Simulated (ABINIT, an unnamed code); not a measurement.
# SiO2 (Quartz): G0W0 on several meshes in ABINIT, part 2 of 2

How does the mesh move the gap of SiO2 (Quartz)?

ABINIT 10.8.3; LDA and many-body steps on it, plane waves. Known limits of the many-body steps: not at the basis limit; coarse k mesh.

So far. Step 4 (3×3×4): The gap on the mesh goes from 5.80 eV to 8.85 eV, a correction of +3.05 eV. Step 5 (Empty states on the mesh, 3×3×2 mesh, 313 bands): On this mesh the gap is 5.801 eV.

## 7. 3×3×2

This step: G0W0 on LDA, plane waves, norm-conserving pseudopotentials.

run.abi reads:

```
acell 3*1.0 Angstrom
rprim 
  4.915799999986 0.000000000003 0.000000000000
  -2.457899999996 4.257207679910 0.000000000000
  0.000000000000 0.000000000000 5.409100000000
ntypat 2
znucl 14 8
natom 9
typat 1 1 1 2 2 2 2 2 2
xred 
  0.530300000000 0.000000000000 0.333333333333
  0.000000000000 0.530300000000 0.666666666667
  0.469700000000 0.469700000000 -0.000000000000
  0.146200000000 0.414200000000 0.881000000000
  0.585800000000 0.732000000000 0.214333333333
  0.268000000000 0.853800000000 0.547666666667
  0.414200000000 0.146200000000 0.119000000000
  0.732000000000 0.585800000000 0.785666666667
  0.853800000000 0.268000000000 0.452333333333
pp_dirpath "pseudos"
pseudos "Si.upf, O.upf"
ecut 36
ngkpt 3 3 2
nshiftk 1
shiftk 0 0 0
kptopt 1
chksymbreak 0
istwfk *1
occopt 1
irdwfk 1
optdriver 4
nband 285
gwcalctyp 0
ecutsigx 36
symsigma 1
nkptgw 2
kptgw 
  0.3333333333 0.3333333333 0.0000000000
  0.0000000000 0.0000000000 0.0000000000
bdgw 
  22 26
  23 27
ecuteps 6.5
irdscr 1
ppmodel 1
indata_prefix "in"
outdata_prefix "out"
tmpdata_prefix "tmp"
```

Command:

```bash
$ OMP_NUM_THREADS=1 mpirun -n 16 abinit run.abi > log
```

Numbers of over 12 decimals in the logs are rounded to 6 here.

The log of the run:

```text
.Version 10.8.3 of ABINIT. v10.8.2 released Aug 2026.

 Symmetries : space group P3_1 2 1 (#152); Bravais hP (primitive hexag.)
[... echo of the input left out ...]
== DATASET  1 ==================================================================
-   mpi_nproc: 16, omp_nthreads: 1 (-1 if OMP is not activated)

--- !DatasetInfo
iteration_state: {dtset: 1, }
dimensions: {natom: 9, nkpt: 6, mband: 285, nsppol: 1, nspinor: 1, nspden: 1, mpw: 7935, }
cutoff_energies: {ecut:  36.0, pawecutdg:  -1.0, }
electrons: {nelect:   4.80000000E+01, charge:   0.00000000E+00, occopt:   1.00000000E+00, tsmear:   1.00000000E-02, }

 SIGMA: Calculation of the GW corrections

 Based on a program developped by R.W. Godby, V. Olevano, G. Onida, and L. Reining.
 Incorporated in ABINIT by V. Olevano, G.-M. Rignanese, and M. Torrent.
.Using double precision arithmetic ; gwpc =  8

[... cell and pseudopotentials left out ...]
--------------------------------------------------------------------------------

 ==== K-mesh for the wavefunctions ====
 Number of points in the irreducible wedge :     6
[... list of points left out ...]
 Together with  6 symmetry operations and time-reversal symmetry
 yields    18 points in the full Brillouin Zone.

 ==== Q-mesh for screening function ====
 Number of points in the irreducible wedge :     6
[... list of points left out ...]
 Together with  6 symmetry operations and time-reversal symmetry
 yields    18 points in the full Brillouin Zone.

 vcoul_init : cutoff-mode = AUXILIARY_FUNCTION
 q-points for optical limit:   1
     1)      0.000010    0.000020    0.000030
 setmesh: FFT mesh size selected  =    45x   45x   60
          total number of points  =       121500

 Number of electrons calculated from density =   48.0000; Expected =   48.0000
[...]
number of omega for Sigma on real axis              0
 max omega for Sigma on real axis  [eV]           0.00
 zcut for avoiding poles [eV]                     0.10

 EPSILON^-1 parameters (SCR file):
 dimension of the eps^-1 matrix on file            575
 dimension of the eps^-1 matrix used               575
 number of plane-waves for wavefunctions          7935
 number of bands                                   285
 number of q-points in IBZ                           6
 number of frequencies                               2
 number of real frequencies                          1
 number of imag frequencies                          1

 matrix elements of self-energy operator (all in [eV])

 Perturbative Calculation

--- !SelfEnergy_ee
iteration_state: {dtset: 1, }
kpoint     : [   0.333,    0.333,    0.000, ]
spin       : 1
KS_gap     :    8.700
QP_gap     :   12.091
Delta_QP_KS:    3.392
data: !SigmaeeData |
     Band     E0 <VxcDFT>   SigX SigC(E0)      Z dSigC/dE  Sig(E)    E-E0       E
       22  -0.320 -19.498 -25.458   3.932   0.812  -0.232 -21.144  -1.646  -1.966
       23  -0.320 -19.498 -25.458   3.932   0.812  -0.232 -21.144  -1.646  -1.966
       24   0.118 -19.840 -25.698   3.904   0.813  -0.231 -21.428  -1.588  -1.469
[...]
--- !SelfEnergy_ee
iteration_state: {dtset: 1, }
kpoint     : [   0.000,    0.000,    0.000, ]
spin       : 1
KS_gap     :    6.125
QP_gap     :    9.231
Delta_QP_KS:    3.105
data: !SigmaeeData |
     Band     E0 <VxcDFT>   SigX SigC(E0)      Z dSigC/dE  Sig(E)    E-E0       E
[...]
26   9.156 -10.834  -5.307  -3.536   0.863  -0.159  -9.116   1.718  10.874
       27   9.156 -10.834  -5.307  -3.536   0.863  -0.159  -9.116   1.718  10.874

== END DATASET(S) ==============================================================
================================================================================

 -outvars: echo values of variables after computation  --------
           etotal      0.0000000000E+00
            nband         285
             nkpt           6
          spgroup         152
 [... the other variables as echoed above ...]

 Calculation completed.
```

This step gave:

* G0W0 gap on the points computed: 8.859 eV
* starting gap on the mesh: 5.801 eV
* k of the valence top: 0.3333, 0.3333, 0
* k of the conduction bottom: 0, 0, 0
* Z at the valence top: 0.813
* Z at the conduction bottom: 0.867
* least direct G0W0 gap on the computed points: 9.23 eV

Against G0W0 in ABINIT (3×3×4 mesh, 285 bands, screening to 176.9 eV, Godby-Needs plasmon pole), the gap moves by +0.012 eV.

## 8. Empty states on the mesh, 6×6×4 mesh, 313 bands

This step: DFT, LDA, plane waves, norm-conserving pseudopotentials.

Edit run.abi of step 7 so:

```diff
@@ -22,3 +22,3 @@
 ecut 36
-ngkpt 3 3 2
+ngkpt 6 6 4
 nshiftk 1
@@ -27,20 +27,10 @@
 chksymbreak 0
+iscf -2
+irdden 1
 istwfk *1
-occopt 1
-irdwfk 1
-optdriver 4
-nband 285
-gwcalctyp 0
-ecutsigx 36
-symsigma 1
-nkptgw 2
-kptgw 
-  0.3333333333 0.3333333333 0.0000000000
-  0.0000000000 0.0000000000 0.0000000000
-bdgw 
-  22 26
-  23 27
-ecuteps 6.5
-irdscr 1
-ppmodel 1
+nband 313
+nbdbuf 28
+tolwfr 1e-09
+nstep 60
+prtvol 0
 indata_prefix "in"
```

The log of the run:

```text
.Version 10.8.3 of ABINIT. v10.8.2 released Aug 2026.

 Symmetries : space group P3_1 2 1 (#152); Bravais hP (primitive hexag.)
[... echo of the input left out ...]
== DATASET  1 ==================================================================
-   mpi_nproc: 16, omp_nthreads: 1 (-1 if OMP is not activated)
-    --> not optimal distribution: autoparal keyword recommended in input file <--

--- !DatasetInfo
iteration_state: {dtset: 1, }
dimensions: {natom: 9, nkpt: 24, mband: 313, nsppol: 1, nspinor: 1, nspden: 1, mpw: 7935, }
cutoff_energies: {ecut:  36.0, pawecutdg:  -1.0, }
[...]
3.69271    3.69855    3.69856    3.70803    3.70807    3.71702    3.72143    3.72972
   3.73011    3.73219    3.74484    3.74576    3.75137    3.75421    3.75444    3.76270
   3.77305
 prteigrs : prtvol=0 or 1, do not print more k-points.

== END DATASET(S) ==============================================================
================================================================================

 -outvars: echo values of variables after computation  --------
            nband         313
             nkpt          24
          spgroup         152
 [... the other variables as echoed above ...]

 Calculation completed.
```

This step gave:

| Quantity | Value |
| --- | --- |
| gap | 5.801 eV |
| k of the valence top | 0.3333, 0.3333, 0 |
| k of the conduction bottom | 0, 0, 0 |
| least direct gap | 6.126 eV |
| k points computed | 24 |
| lowest point of the top converged band, above the valence top | 95.0975 eV |

On this mesh the gap is 5.801 eV.

## 9. Screening, 6×6×4 mesh, 285 bands, screening to 176.9 eV

This step: RPA screening on LDA, plane waves, norm-conserving pseudopotentials.

Edit run.abi of step 8 so:

```diff
@@ -27,10 +27,11 @@
 chksymbreak 0
-iscf -2
-irdden 1
 istwfk *1
-nband 313
-nbdbuf 28
-tolwfr 1e-09
-nstep 60
-prtvol 0
+occopt 1
+irdwfk 1
+optdriver 3
+nband 285
+ecuteps 6.5
+inclvkb 2
+awtr 1
+symchi 1
 indata_prefix "in"
```

The log of the run:

```text
.Version 10.8.3 of ABINIT. v10.8.2 released Aug 2026.

 Symmetries : space group P3_1 2 1 (#152); Bravais hP (primitive hexag.)
[... echo of the input left out ...]
== DATASET  1 ==================================================================
-   mpi_nproc: 16, omp_nthreads: 1 (-1 if OMP is not activated)

--- !DatasetInfo
iteration_state: {dtset: 1, }
dimensions: {natom: 9, nkpt: 24, mband: 285, nsppol: 1, nspinor: 1, nspden: 1, mpw: 7935, }
cutoff_energies: {ecut:  36.0, pawecutdg:  -1.0, }
[...]
--------------------------------------------------------------------------------
[... chi0 elements left out ...]
 For q-point:  0.000010 0.000020 0.000030
  dielectric constant =   2.3838
  dielectric constant without local fields =   2.6036

  Average fulfillment of the sum rule on Im[epsilon] for q-point    1 :     75.43  [%]
[... wings left out ...]
  q-point number  2        q = ( 0.166667, 0.000000, 0.000000) [r.l.u.]
--------------------------------------------------------------------------------
[... chi0 elements left out ...]
  Average fulfillment of the sum rule on Im[epsilon] for q-point    2 :     84.21  [%]

 [... 22 further q-points ...]
```

This step gave:

* ε∞ with local fields, on this mesh, along the program's q direction: 2.384
* the same without local fields: 2.604
* plasma frequency: 24.18 eV
* plane waves in the screening matrix: 575

## 10. 6×6×4

This step: G0W0 on LDA, plane waves, norm-conserving pseudopotentials.

Edit run.abi of step 9 so:

```diff
@@ -30,8 +30,17 @@
 irdwfk 1
-optdriver 3
+optdriver 4
 nband 285
+gwcalctyp 0
+ecutsigx 36
+symsigma 1
+nkptgw 2
+kptgw 
+  0.3333333333 0.3333333333 0.0000000000
+  0.0000000000 0.0000000000 0.0000000000
+bdgw 
+  22 26
+  23 27
 ecuteps 6.5
-inclvkb 2
-awtr 1
-symchi 1
+irdscr 1
+ppmodel 1
 indata_prefix "in"
```

The log of the run:

```text
.Version 10.8.3 of ABINIT. v10.8.2 released Aug 2026.

 Symmetries : space group P3_1 2 1 (#152); Bravais hP (primitive hexag.)
[... echo of the input left out ...]
== DATASET  1 ==================================================================
-   mpi_nproc: 16, omp_nthreads: 1 (-1 if OMP is not activated)

--- !DatasetInfo
iteration_state: {dtset: 1, }
dimensions: {natom: 9, nkpt: 24, mband: 285, nsppol: 1, nspinor: 1, nspden: 1, mpw: 7935, }
cutoff_energies: {ecut:  36.0, pawecutdg:  -1.0, }
[...]
Band     E0 <VxcDFT>   SigX SigC(E0)      Z dSigC/dE  Sig(E)    E-E0       E
[...]
26   9.156 -10.834  -5.324  -3.579   0.861  -0.161  -9.171   1.663  10.819
       27   9.156 -10.834  -5.324  -3.579   0.861  -0.161  -9.171   1.663  10.819

== END DATASET(S) ==============================================================
================================================================================

 -outvars: echo values of variables after computation  --------
           etotal      0.0000000000E+00
            nband         285
             nkpt          24
          spgroup         152
 [... the other variables as echoed above ...]

 Calculation completed.
```

This step gave:

| Property | Result |
| --- | --- |
| G0W0 gap on the points computed | 8.903 eV |
| starting gap on the mesh | 5.801 eV |
| k of the valence top | 0.3333, 0.3333, 0 |
| k of the conduction bottom | 0, 0, 0 |
| least direct G0W0 gap on the computed points | 9.275 eV |

Against G0W0 in ABINIT (3×3×4 mesh, 285 bands, screening to 176.9 eV, Godby-Needs plasmon pole), the gap moves by +0.056 eV.

## 11. Side by side

```csv
run,mesh,bands,screening cutoff (eV),DFT gap (eV),gap on the mesh (eV),direct (eV),ε∞ used
3×3×4,3×3×4,285,176.9,5.801,8.847,9.219,2.38
3×3×2,3×3×2,285,176.9,5.801,8.859,9.230,2.38
6×6×4,6×6×4,285,176.9,5.801,8.903,9.275,2.38
```

## 12. What came out

```yaml
3x3x4: 8.847 eV
3x3x2: 8.859 eV
6x6x4: 8.903 eV
known_limits: not at the basis limit; coarse k mesh
```

**Reading.** 3×3×2: +0.012 eV against 3×3×4. 6×6×4: +0.056 eV against 3×3×4. Bands and cutoff are finite, so the gap is not at the basis limit. The miss can reach some tenths of an eV and take either sign; the mesh is an error of its own. In the G0W0 runs levels were corrected at 2 k points alone, so a gap called «on the mesh» is the least over those, and an edge elsewhere would be missed. The 3×3×4 mesh is coarse for this cell, which bears on the long-range parts of exchange and screening.

[Paths, hosts, dates, memory and timing lines, banners, echoed tables and standing remarks are left out of the program output.]

[Logs are printed without paths, hosts, clocks, repeated set-up lines and the standing remarks that a program may print on its own settings, such as how far it seeks lower states.]

[Runs of the session that timed out or met a known fault of the program may be left out.]

[Hosts, paths, dates, database ids (printed as entryN), source tags and the programs' standing remarks are cut or masked in the printed files.]

[G0W0 gaps are taken among the corrected bands and points alone; a level outside them can change the order at an edge.]

[Where the unnamed code stands beside ABINIT at settings called matched, ABINIT's density can come from a denser mesh and the files from another edition; pairs whose starting gaps differed by over 0.03 eV were left out, so agreement reads better than it is.]
